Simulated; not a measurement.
# Collinear magnetic orders of LaMnO3

Aim: find out whether LaMnO3 carries moments, and which collinear order costs least.

Method: PBEsol with U = 4 eV on Mn d; plane-wave spin-polarised DFT, collinear, default PAW files, self-consistent single point.

Report form: the programs' logs are mostly left out.

## Step 1: The starting structure

Symmetry: R-3c, No. 167, trigonal system. Conventional cell: a = 5.501 Å, b = 5.501 Å, c = 13.276 Å, α = 90.00°, β = 90.00°, γ = 120.00°. Nearest to La lie 12 O at 2.44 to 3.06 Å. Nearest to Mn lie 6 O at 1.96 Å. Nearest to O lie 2 Mn at 1.96 Å and 4 La at 2.44 to 3.06 Å. Farther neighbours and most contacts between anions are not listed.

Coordinates:

```cif
data_structure
_symmetry_space_group_name_H-M 'P 1'
_symmetry_Int_Tables_number 1
_cell_length_a 5.4470
_cell_length_b 5.4470
_cell_length_c 5.4470
_cell_angle_alpha 60.655
_cell_angle_beta 60.655
_cell_angle_gamma 60.655
_cell_volume 115.97
loop_
_atom_site_label
_atom_site_type_symbol
_atom_site_fract_x
_atom_site_fract_y
_atom_site_fract_z
_atom_site_occupancy
La1 La 0.75000 0.75000 0.75000 1
La2 La 0.25000 0.25000 0.25000 1
Mn3 Mn 0.00000 0.00000 0.00000 1
Mn4 Mn 0.50000 0.50000 0.50000 1
O5 O 0.80670 0.69330 0.25000 1
O6 O 0.25000 0.80670 0.69330 1
O7 O 0.69330 0.25000 0.80670 1
O8 O 0.19330 0.30670 0.75000 1
O9 O 0.75000 0.19330 0.30670 1
O10 O 0.30670 0.75000 0.19330 1
```

## Step 2: Start 1: ferro ++

A self-consistent run from these starting moments shows which magnetic state they lead to.

All moments start parallel, the simplest order.

File input.yaml:

```yaml
crystal:
  lattice:
    - [2.7504, 1.5879441804, 4.4253333333]
    - [-2.7504, 1.5879441804, 4.4253333333]
    - [0.0, -3.1758883608, 4.4253333333]
  atoms:
    - { symbol: La, position: [0.75, 0.75, 0.75] }
    - { symbol: La, position: [0.25, 0.25, 0.25] }
    - { symbol: Mn, position: [0.0, 0.0, 0.0], spin: 4.5 }
    - { symbol: Mn, position: [0.5, 0.5, 0.5], spin: 4.5 }
    - { symbol: O, position: [0.8067, 0.6933, 0.25] }
    - { symbol: O, position: [0.25, 0.8067, 0.6933] }
    - { symbol: O, position: [0.6933, 0.25, 0.8067] }
    - { symbol: O, position: [0.1933, 0.3067, 0.75] }
    - { symbol: O, position: [0.75, 0.1933, 0.3067] }
    - { symbol: O, position: [0.3067, 0.75, 0.1933] }
magnetization:
  spin_polarized: true
kpoints:
  mp_grid: { grid: [8, 8, 8] }
hamiltonian:
  xc: pbesol
  hubbard:
    sites: [{ species: Mn, l: d, u_eff: 4.0 }]
    projectors: ortho-atomic
scf:
  occupations: { method: fermi_dirac, width: 0.05 }
checkpoint:
  write: ground.run
  compress: false
  write_wavefunctions: false
  write_every: 100000
```

Started as:

```sh
$ dft run input.yaml --threads 4 --pin off --max-ram 15360MiB --backend cpu --events-out ev --progress --plain --runs-dir out
```

Wall time 30 s (4 threads of Arm Neoverse V1, shared host); peak memory 1.1 GiB; 1.8 min of CPU time.

Site moment by atom:

| atom | site moment (μB) |
| --- | --- |
| La1 | 0.01 |
| La2 | 0.01 |
| Mn3 | 3.44 |
| Mn4 | 3.44 |
| O5 | -0.01 |
| O6 | -0.01 |
| O7 | -0.01 |
| O8 | -0.01 |
| O9 | -0.01 |
| O10 | -0.01 |

The run ends ferromagnetic, with moments up to 3.44 μB.

## Step 3: Order 2, typed as antiferro +−

Now an order with opposed moments, at the same cutoff and smearing.

To compare like with like, the orbital state of the lowest run so far is carried over.

input.yaml, as its differences from that of step 2:

```diff
@@ -9,3 +9,3 @@
     - { symbol: Mn, position: [0.0, 0.0, 0.0], spin: 4.5 }
-    - { symbol: Mn, position: [0.5, 0.5, 0.5], spin: 4.5 }
+    - { symbol: Mn, position: [0.5, 0.5, 0.5], spin: -4.5 }
     - { symbol: O, position: [0.8067, 0.6933, 0.25] }
@@ -23,3 +23,34 @@
   hubbard:
-    sites: [{ species: Mn, l: d, u_eff: 4.0 }]
+    occupation_matrices:
+      a2_more:
+        matrix:
+          - [0.9934, 0.0, 0.0, 0.0, 0.0]
+          - [0.0, 0.8592, 0.0, 0.0607, -0.0786]
+          - [0.0, 0.0, 0.8592, -0.0786, -0.0607]
+          - [0.0, 0.0607, -0.0786, 0.9212, 0.0]
+          - [0.0, -0.0786, -0.0607, 0.0, 0.9212]
+      a2_less:
+        matrix:
+          - [0.0777, 0.0, 0.0, 0.0, 0.0]
+          - [0.0, 0.1648, 0.0, -0.031, 0.0561]
+          - [0.0, 0.0, 0.1648, 0.0561, 0.031]
+          - [0.0, -0.031, 0.0561, 0.1238, 0.0]
+          - [0.0, 0.0561, 0.031, 0.0, 0.1238]
+      a3_more:
+        matrix:
+          - [0.9934, 0.0, 0.0, 0.0, 0.0]
+          - [0.0, 0.8592, 0.0, -0.0607, -0.0786]
+          - [0.0, 0.0, 0.8592, -0.0786, 0.0607]
+          - [0.0, -0.0607, -0.0786, 0.9212, 0.0]
+          - [0.0, -0.0786, 0.0607, 0.0, 0.9212]
+      a3_less:
+        matrix:
+          - [0.0777, 0.0, 0.0, 0.0, 0.0]
+          - [0.0, 0.1648, 0.0, 0.031, 0.0561]
+          - [0.0, 0.0, 0.1648, 0.0561, -0.031]
+          - [0.0, 0.031, 0.0561, 0.1238, 0.0]
+          - [0.0, 0.0561, -0.031, 0.0, 0.1238]
+    sites:
+      - { site: 2, l: d, u_eff: 4.0, starting_ns: [{ spin: up, occupation_matrix: a2_more }, { spin: down, occupation_matrix: a2_less }] }
+      - { site: 3, l: d, u_eff: 4.0, starting_ns: [{ spin: up, occupation_matrix: a3_less }, { spin: down, occupation_matrix: a3_more }] }
     projectors: ortho-atomic
@@ -27,2 +58,3 @@
   occupations: { method: fermi_dirac, width: 0.05 }
+  lower_state_search: "off"
 checkpoint:
```

The job ended after 34 s (4 threads; peak memory 1.4 GiB; 2.2 min of CPU time).

Site moment by atom:

| atom | site moment (μB) |
| --- | --- |
| La1 | 0.00 |
| La2 | 0.00 |
| Mn3 | 3.27 |
| Mn4 | -3.27 |
| O5 | 0.00 |
| O6 | 0.00 |
| O7 | 0.00 |
| O8 | 0.00 |
| O9 | 0.00 |
| O10 | 0.00 |

The program warns that the typed orbital occupations were not kept in this run.

The run ends antiferromagnetic, with moments up to 3.27 μB, 108 meV an atom above the first run in free energy.

## Step 4: Order 3, typed as antiferro q=(0,0,1/2) +−+−

Wavevectors q are in fractions of the reciprocal vectors of the first cell as typed.

To compare like with like, the orbital state of the lowest run so far is carried over.

The cell is doubled to 20 atoms to hold this order.

File input.yaml:

```yaml
crystal:
  lattice:
    - [2.7504, 1.5879441804, 4.4253333333]
    - [-2.7504, 1.5879441804, 4.4253333333]
    - [0.0, -6.3517767216, 8.8506666666]
  atoms:
    - { symbol: La, position: [0.75, 0.75, 0.375] }
    - { symbol: La, position: [0.75, 0.75, 0.875] }
    - { symbol: La, position: [0.25, 0.25, 0.125] }
    - { symbol: La, position: [0.25, 0.25, 0.625] }
    - { symbol: Mn, position: [0.0, 0.0, 0.0], spin: 4.5 }
    - { symbol: Mn, position: [0.0, 0.0, 0.5], spin: -4.5 }
    - { symbol: Mn, position: [0.5, 0.5, 0.25], spin: 4.5 }
    - { symbol: Mn, position: [0.5, 0.5, 0.75], spin: -4.5 }
    - { symbol: O, position: [0.8067, 0.6933, 0.125] }
    - { symbol: O, position: [0.8067, 0.6933, 0.625] }
    - { symbol: O, position: [0.25, 0.8067, 0.34665] }
    - { symbol: O, position: [0.25, 0.8067, 0.84665] }
    - { symbol: O, position: [0.6933, 0.25, 0.40335] }
    - { symbol: O, position: [0.6933, 0.25, 0.90335] }
    - { symbol: O, position: [0.1933, 0.3067, 0.375] }
    - { symbol: O, position: [0.1933, 0.3067, 0.875] }
    - { symbol: O, position: [0.75, 0.1933, 0.15335] }
    - { symbol: O, position: [0.75, 0.1933, 0.65335] }
    - { symbol: O, position: [0.3067, 0.75, 0.09665] }
    - { symbol: O, position: [0.3067, 0.75, 0.59665] }
magnetization:
  spin_polarized: true
kpoints:
  mp_grid: { grid: [8, 8, 4] }
hamiltonian:
  xc: pbesol
  hubbard:
    occupation_matrices:
      a2_more:
        matrix:
          - [0.9934, 0.0, 0.0, 0.0, 0.0]
          - [0.0, 0.8592, 0.0, 0.0607, -0.0786]
          - [0.0, 0.0, 0.8592, -0.0786, -0.0607]
          - [0.0, 0.0607, -0.0786, 0.9212, 0.0]
          - [0.0, -0.0786, -0.0607, 0.0, 0.9212]
      a2_less:
        matrix:
          - [0.0777, 0.0, 0.0, 0.0, 0.0]
          - [0.0, 0.1648, 0.0, -0.031, 0.0561]
          - [0.0, 0.0, 0.1648, 0.0561, 0.031]
          - [0.0, -0.031, 0.0561, 0.1238, 0.0]
          - [0.0, 0.0561, 0.031, 0.0, 0.1238]
      a3_more:
        matrix:
          - [0.9934, 0.0, 0.0, 0.0, 0.0]
          - [0.0, 0.8592, 0.0, -0.0607, -0.0786]
          - [0.0, 0.0, 0.8592, -0.0786, 0.0607]
          - [0.0, -0.0607, -0.0786, 0.9212, 0.0]
          - [0.0, -0.0786, 0.0607, 0.0, 0.9212]
      a3_less:
        matrix:
          - [0.0777, 0.0, 0.0, 0.0, 0.0]
          - [0.0, 0.1648, 0.0, 0.031, 0.0561]
          - [0.0, 0.0, 0.1648, 0.0561, -0.031]
          - [0.0, 0.031, 0.0561, 0.1238, 0.0]
          - [0.0, 0.0561, -0.031, 0.0, 0.1238]
    sites:
      - { site: 4, l: d, u_eff: 4.0, starting_ns: [{ spin: up, occupation_matrix: a2_more }, { spin: down, occupation_matrix: a2_less }] }
      - { site: 5, l: d, u_eff: 4.0, starting_ns: [{ spin: up, occupation_matrix: a2_less }, { spin: down, occupation_matrix: a2_more }] }
      - { site: 6, l: d, u_eff: 4.0, starting_ns: [{ spin: up, occupation_matrix: a3_more }, { spin: down, occupation_matrix: a3_less }] }
      - { site: 7, l: d, u_eff: 4.0, starting_ns: [{ spin: up, occupation_matrix: a3_less }, { spin: down, occupation_matrix: a3_more }] }
    projectors: ortho-atomic
scf:
  occupations: { method: fermi_dirac, width: 0.05 }
  lower_state_search: "off"
checkpoint:
  write: ground.run
  compress: false
  write_wavefunctions: false
  write_every: 100000
```

It took 4.5 min on 4 threads; peak memory 3.8 GiB; 18 min of CPU time.

Site moment by atom:

| atom | site moment (μB) |
| --- | --- |
| La1 | 0.00 |
| La2 | 0.00 |
| La3 | 0.01 |
| La4 | -0.01 |
| Mn5 | 3.39 |
| Mn6 | -3.39 |
| Mn7 | 3.39 |
| Mn8 | -3.39 |
| O9 | -0.05 |
| O10 | 0.05 |
| O11 | 0.01 |
| O12 | -0.01 |
| O13 | -0.01 |
| O14 | 0.01 |
| O15 | 0.00 |
| O16 | 0.00 |
| O17 | -0.05 |
| O18 | 0.05 |
| O19 | -0.05 |
| O20 | 0.05 |

The run ends antiferromagnetic, with moments up to 3.39 μB, 28.4 meV an atom above the first run in free energy.

## Step 5: Order 4, typed as antiferro q=(1/2,1/2,1/2) +−+−

The density is converged from the given moments; the state reached depends on that start.

The shells start from the occupation matrices of the lowest run so far, in the hope that the orders share one orbital state.

This order needs a doubled cell of 20 atoms.

This run holds the same structure in another cell (a 5.447 → 10.894 Å, b 5.447 → 9.403 Å, c 10.894 → 9.403 Å, α 60.7 → 34.0°, β 60.7 → 30.3°, γ 60.7 → 30.3°).

input.yaml, the sections that differ from step 4:

```yaml
crystal:
  lattice:
    - [5.5008, 3.1758883608, 8.8506666666]
    - [0.0, 3.1758883608, 8.8506666666]
    - [2.7504, -1.5879441804, 8.8506666666]
  atoms:
    - { symbol: La, position: [0.625, 0.75, 0.75] }
    - { symbol: La, position: [0.125, 0.75, 0.75] }
    - { symbol: La, position: [0.875, 0.25, 0.25] }
    - { symbol: La, position: [0.375, 0.25, 0.25] }
    - { symbol: Mn, position: [0.0, 0.0, 0.0], spin: 4.5 }
    - { symbol: Mn, position: [0.5, 0.0, 0.0], spin: -4.5 }
    - { symbol: Mn, position: [0.75, 0.5, 0.5], spin: 4.5 }
    - { symbol: Mn, position: [0.25, 0.5, 0.5], spin: -4.5 }
    - { symbol: O, position: [0.9317, 0.6933, 0.25] }
    - { symbol: O, position: [0.4317, 0.6933, 0.25] }
    - { symbol: O, position: [0.375, 0.8067, 0.6933] }
    - { symbol: O, position: [0.875, 0.8067, 0.6933] }
    - { symbol: O, position: [0.8183, 0.25, 0.8067] }
    - { symbol: O, position: [0.3183, 0.25, 0.8067] }
    - { symbol: O, position: [0.5683, 0.3067, 0.75] }
    - { symbol: O, position: [0.0683, 0.3067, 0.75] }
    - { symbol: O, position: [0.125, 0.1933, 0.3067] }
    - { symbol: O, position: [0.625, 0.1933, 0.3067] }
    - { symbol: O, position: [0.6817, 0.75, 0.1933] }
    - { symbol: O, position: [0.1817, 0.75, 0.1933] }
kpoints:
  mp_grid: { grid: [4, 8, 8] }
# magnetization, hamiltonian, scf, checkpoint: as in step 4
```

It took 52 s on 4 threads; peak memory 1.9 GiB.

The run ends antiferromagnetic, with moments up to 3.39 μB, 28.0 meV an atom above the first run in free energy.

## Step 6: Order 5, typed as antiferro q=(0,1/2,1/2) +−−+

To compare like with like, the orbital state of the lowest run so far is carried over.

The cell is doubled to 20 atoms to hold this order.

This run holds the same structure in another cell (a 10.894 → 5.447 Å, b 9.403 → 10.894 Å, α 34.0 → 30.3°, β 30.3 → 55.4°, γ 30.3 → 60.7°).

File input.yaml:

```yaml
crystal:
  lattice:
    - [2.7504, 1.5879441804, 4.4253333333]
    - [-5.5008, 3.1758883608, 8.8506666666]
    - [-2.7504, -1.5879441804, 8.8506666666]
  atoms:
    - { symbol: La, position: [0.75, 0.0, 0.75] }
    - { symbol: La, position: [0.75, 0.5, 0.75] }
    - { symbol: La, position: [0.25, 0.0, 0.25] }
    - { symbol: La, position: [0.25, 0.5, 0.25] }
    - { symbol: Mn, position: [0.0, 0.0, 0.0], spin: 4.5 }
    - { symbol: Mn, position: [0.0, 0.5, 0.0], spin: -4.5 }
    - { symbol: Mn, position: [0.5, 0.0, 0.5], spin: -4.5 }
    - { symbol: Mn, position: [0.5, 0.5, 0.5], spin: 4.5 }
    - { symbol: O, position: [0.8067, 0.22165, 0.25] }
    - { symbol: O, position: [0.8067, 0.72165, 0.25] }
    - { symbol: O, position: [0.25, 0.0567, 0.6933] }
    - { symbol: O, position: [0.25, 0.5567, 0.6933] }
    - { symbol: O, position: [0.6933, 0.72165, 0.8067] }
    - { symbol: O, position: [0.6933, 0.22165, 0.8067] }
    - { symbol: O, position: [0.1933, 0.77835, 0.75] }
    - { symbol: O, position: [0.1933, 0.27835, 0.75] }
    - { symbol: O, position: [0.75, 0.9433, 0.3067] }
    - { symbol: O, position: [0.75, 0.4433, 0.3067] }
    - { symbol: O, position: [0.3067, 0.27835, 0.1933] }
    - { symbol: O, position: [0.3067, 0.77835, 0.1933] }
magnetization:
  spin_polarized: true
kpoints:
  mp_grid: { grid: [8, 4, 8] }
hamiltonian:
  xc: pbesol
  hubbard:
    occupation_matrices:
      a2_more:
        matrix:
          - [0.9934, 0.0, 0.0, 0.0, 0.0]
          - [0.0, 0.8592, 0.0, 0.0607, -0.0786]
          - [0.0, 0.0, 0.8592, -0.0786, -0.0607]
          - [0.0, 0.0607, -0.0786, 0.9212, 0.0]
          - [0.0, -0.0786, -0.0607, 0.0, 0.9212]
      a2_less:
        matrix:
          - [0.0777, 0.0, 0.0, 0.0, 0.0]
          - [0.0, 0.1648, 0.0, -0.031, 0.0561]
          - [0.0, 0.0, 0.1648, 0.0561, 0.031]
          - [0.0, -0.031, 0.0561, 0.1238, 0.0]
          - [0.0, 0.0561, 0.031, 0.0, 0.1238]
      a3_more:
        matrix:
          - [0.9934, 0.0, 0.0, 0.0, 0.0]
          - [0.0, 0.8592, 0.0, -0.0607, -0.0786]
          - [0.0, 0.0, 0.8592, -0.0786, 0.0607]
          - [0.0, -0.0607, -0.0786, 0.9212, 0.0]
          - [0.0, -0.0786, 0.0607, 0.0, 0.9212]
      a3_less:
        matrix:
          - [0.0777, 0.0, 0.0, 0.0, 0.0]
          - [0.0, 0.1648, 0.0, 0.031, 0.0561]
          - [0.0, 0.0, 0.1648, 0.0561, -0.031]
          - [0.0, 0.031, 0.0561, 0.1238, 0.0]
          - [0.0, 0.0561, -0.031, 0.0, 0.1238]
    sites:
      - { site: 4, l: d, u_eff: 4.0, starting_ns: [{ spin: up, occupation_matrix: a2_more }, { spin: down, occupation_matrix: a2_less }] }
      - { site: 5, l: d, u_eff: 4.0, starting_ns: [{ spin: up, occupation_matrix: a2_less }, { spin: down, occupation_matrix: a2_more }] }
      - { site: 6, l: d, u_eff: 4.0, starting_ns: [{ spin: up, occupation_matrix: a3_less }, { spin: down, occupation_matrix: a3_more }] }
      - { site: 7, l: d, u_eff: 4.0, starting_ns: [{ spin: up, occupation_matrix: a3_more }, { spin: down, occupation_matrix: a3_less }] }
    projectors: ortho-atomic
scf:
  occupations: { method: fermi_dirac, width: 0.05 }
  lower_state_search: "off"
checkpoint:
  write: ground.run
  compress: false
  write_wavefunctions: false
  write_every: 100000
```

It took 77 s on 4 threads; peak memory 3.7 GiB; 5 min of CPU time.

The run ends antiferromagnetic, with moments up to 3.40 μB, 26.4 meV an atom above the first run in free energy.

## Step 7: Ranking

Lowest of the starts tried; no proof of the ground state. Ranking, by row:

| typed order | final state | order kept | energy over the lowest (meV an atom) | energy (meV a magnetic atom) | largest moment (μB) | net moment (μB a cell) | atoms |
| --- | --- | --- | --- | --- | --- | --- | --- |
| ferro ++ | ferromagnetic | yes | 0 | 0 | 3.443 | 8 | 10 |
| antiferro q=(0,1/2,1/2) +--+ | antiferromagnetic | yes | 26.36 | 131.8 | 3.404 | 0 | 20 |
| antiferro q=(1/2,1/2,1/2) +-+- | antiferromagnetic | yes | 27.99 | 139.9 | 3.389 | 0 | 20 |
| antiferro q=(0,0,1/2) +-+- | antiferromagnetic | yes | 28.35 | 141.8 | 3.388 | 0 | 20 |
| antiferro +- | antiferromagnetic | yes | 108.5 | 542.3 | 3.267 | 0 | 10 |

## Step 8: Against a Heisenberg model

Couplings from a run on the lowest state (constrained moments), the nearest shells, then any above a tenth of the largest J:

| pair | distance (Å) | mean J (meV) | range within the shell (meV) |
| --- | --- | --- | --- |
| Mn–Mn | 3.87 | 19.7 | 0 |
| Mn–Mn | 5.45 | -0.00328 | 0 |
| Mn–Mn | 5.50 | 0.0256 | 0 |
| Mn–Mn | 6.64 | -0.0245 | 0 |
| Mn–Mn | 6.73 | -0.00912 | 0 |
| Mn–Mn | 7.74 | 1.06 | 0 |
| Mn–Mn | 8.62 | -0.00756 | 0 |
| Mn–Mn | 8.69 | -0.0324 | 0 |

With E = −Σ J e·e over ordered pairs, summed pair by pair out to 11.61 Å, the orders cost (meV a magnetic atom):

| typed order | self-consistent | from the couplings |
| --- | --- | --- |
| ferro ++ | 0.0 | 0.0 |
| antiferro q=(0,1/2,1/2) +--+ | 131.8 | 77.9 |
| antiferro q=(1/2,1/2,1/2) +-+- | 139.9 | 129.4 |
| antiferro q=(0,0,1/2) +-+- | 141.8 | 129.6 |
| antiferro +- | 542.3 | 233.2 |

## Step 9: Outcome

- lowest state found: ferromagnetic (typed ferro ++)
- largest site moment in that state: 3.44 μB
- net moment a cell in that state: 8 μB
- next state: antiferromagnetic, 132 meV a magnetic atom higher

What this shows: Of the runs that finished, the ferromagnetic state from the start «ferro ++» lies lowest, with moments up to 3.44 μB, 132 meV a magnetic atom below the next, an antiferromagnetic state. The moments on Mn change by no more than 6 % between the orders, so they keep their size. Some runs did not keep the orbital occupations they were started from; how far that moves their energies was not tested. The couplings rank the orders as the self-consistent runs do; the largest miss is 309 meV, on an order at 542 meV.

Caveats: Only free energies at a smearing of 0.05 eV are compared; with states at the Fermi level the differences shift at zero width. Only 5 distinct end states were reached, which is no proof of the ground state: further patterns and wavevectors are not in the ranking. The cell is a database entry; whether it is the phase that this substance takes at low temperature was not checked, so the results belong to this structure alone. This state has no gap, for one spin at least. Whether the real crystal is a metal was not checked: correlation or a distortion that this level or cell lacks can open a gap in such compounds, and a U can create order in a metal. The orders lie much further apart than the couplings allow: they ended in unlike orbital states under U, so the ranking is not one of magnetic orders alone and the state may not be the lowest.

[Logs and program files are shortened in this print: banners, set-up blocks, solver, clock and traceback lines can be left out without a mark of their own.]

[Logs are printed without paths, hosts, clocks, repeated set-up lines and the standing remarks that a program may print on its own settings, such as how far it seeks lower states.]

[Hosts, paths, dates, database ids (printed as entryN), source tags and the programs' standing remarks are cut or masked in the printed files.]

[Where a cell is said to come from a database of computed structures, the database is the Materials Project.]
